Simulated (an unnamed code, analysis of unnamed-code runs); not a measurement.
**Y4S3N2 (C2/m), Cu_i hop between interstitial places: barriers by charge state**

Aim: compare the barrier of one jump in Y4S3N2 (C2/m) across charge states. The case: Cu_i hop between interstitial places, in a cell of 54 host atoms with 1 Cu put in.

Calculated with analysis of the unnamed code runs 0.2.0; migration barriers of one hop by charge state from climbing-image bands, PBEsol; no image-charge correction, which largely cancels along a path.

### Step 1. Set-up

The cell holds 55 atoms: 24 Y, 18 S, 12 N and 1 Cu. Cell: a = 12.778 Å, b = 11.374 Å, c = 9.763 Å, α = 90.0°, β = 128.5°, γ = 90.0°. It derives from Y4S3N2 (space group C2/m). Nearest the centre at fractional (0.000, 0.667, 0.500): Cu55 at 1.21 Å, S50 at 2.23 Å, S47 at 2.23 Å, Y37 at 3.27 Å, Y19 at 3.27 Å, Y40 at 3.27 Å, Y22 at 3.27 Å, N51 at 3.46 Å.

As a file:

```xyz
55
Lattice="12.7781 0.0000 -0.0248 0.0000 11.3745 0.0000 -6.0606 0.0000 7.6537" Properties=species:S:1:pos:R:3 pbc="T T T"
Y    -0.6153    1.8957    4.9602
Y     5.7738    0.0000    4.9478
Y     0.9438    0.0000    2.6811
Y     7.3328    1.8957    2.6687
Y     4.6955    0.0000    1.0893
Y    11.0845    1.8957    1.0769
Y    -4.3670    1.8957    6.5520
Y     2.0220    0.0000    6.5396
S     0.0000    0.0000    0.0000
S     6.3891    1.8957   -0.0124
S    -2.5264    0.0000    5.9982
S     3.8626    1.8957    5.9858
S     2.8549    1.8957    1.6431
S     9.2440    0.0000    1.6307
N    -0.3467    1.8957    2.7567
N     6.0423    0.0000    2.7443
N     0.6752    0.0000    4.8846
N     7.0643    1.8957    4.8722
Y    -0.6153    5.6872    4.9602
Y     5.7738    3.7915    4.9478
Y     0.9438    3.7915    2.6811
Y     7.3328    5.6872    2.6687
Y     4.6955    3.7915    1.0893
Y    11.0845    5.6872    1.0769
Y    -4.3670    5.6872    6.5520
Y     2.0220    3.7915    6.5396
S     0.0000    3.7915    0.0000
S     6.3891    5.6872   -0.0124
S    -2.5264    3.7915    5.9982
S     3.8626    5.6872    5.9858
S     2.8549    5.6872    1.6431
S     9.2440    3.7915    1.6307
N    -0.3467    5.6872    2.7567
N     6.0423    3.7915    2.7443
N     0.6752    3.7915    4.8846
N     7.0643    5.6872    4.8722
Y    -0.6153    9.4787    4.9602
Y     5.7738    7.5830    4.9478
Y     0.9438    7.5830    2.6811
Y     7.3328    9.4787    2.6687
Y     4.6955    7.5830    1.0893
Y    11.0845    9.4787    1.0769
Y    -4.3670    9.4787    6.5520
Y     2.0220    7.5830    6.5396
S     0.0000    7.5830    0.0000
S     6.3891    9.4787   -0.0124
S    -2.5264    7.5830    5.9982
S     3.8626    9.4787    5.9858
S     2.8549    9.4787    1.6431
S     9.2440    7.5830    1.6307
N    -0.3467    9.4787    2.7567
N     6.0423    7.5830    2.7443
N     0.6752    7.5830    4.8846
N     7.0643    9.4787    4.8722
Cu   -1.8549    7.5830    3.5484
```

The cell's shortest repeat is 9.8 Å.

### Step 2. The bands

Climbing-image bands with the unnamed code at one point at (¼, ¼, ¼), on 1 × NVIDIA GB200 with 32 threads of Arm Neoverse V2, shared host:

```tsv
charge	moment (μB)	images	iterations	energies along the band (eV)	time
+1	0	5	8	0.00, 0.07, 0.13, 0.11, 0.14, 0.07, 0.00	17 s
0	1	5	15	0.00, 0.04, 0.14, 0.11, 0.13, 0.07, 0.00	44 s
```

### Step 3. Barriers and rates

Arrhenius rates with an assumed prefactor of 1e13 per second. Table of hop rate by temperature:

```tsv
temperature (K)	charge +1 (1/s)	charge +0, moment 1 (1/s)
200	3.0e9	3.4e9
300	4.5e10	4.8e10
400	1.7e11	1.8e11
600	6.7e11	6.9e11
800	1.3e12	1.4e12
1000	2.0e12	2.0e12
```

### Step 4. Outcome

| Item | Value |
| --- | --- |
| barrier at charge plus 1 | 0.14 eV |
| barrier at charge 0, 1 μB | 0.14 eV |

**Reading.** The barriers lie within 0.03 eV of each other, so the charge hardly changes this hop. No image-charge correction is applied. The order of the top as a saddle was not checked for all atoms, so a bent path could be lower. Limits: one k-point off the zone centre stands for the whole zone.

[Logs are printed without paths, hosts, clocks, repeated set-up lines and the standing remarks that a program may print on its own settings, such as how far it seeks lower states.]

[Hosts, paths, dates, database ids (printed as entryN), source tags and the programs' standing remarks are cut or masked in the printed files.]
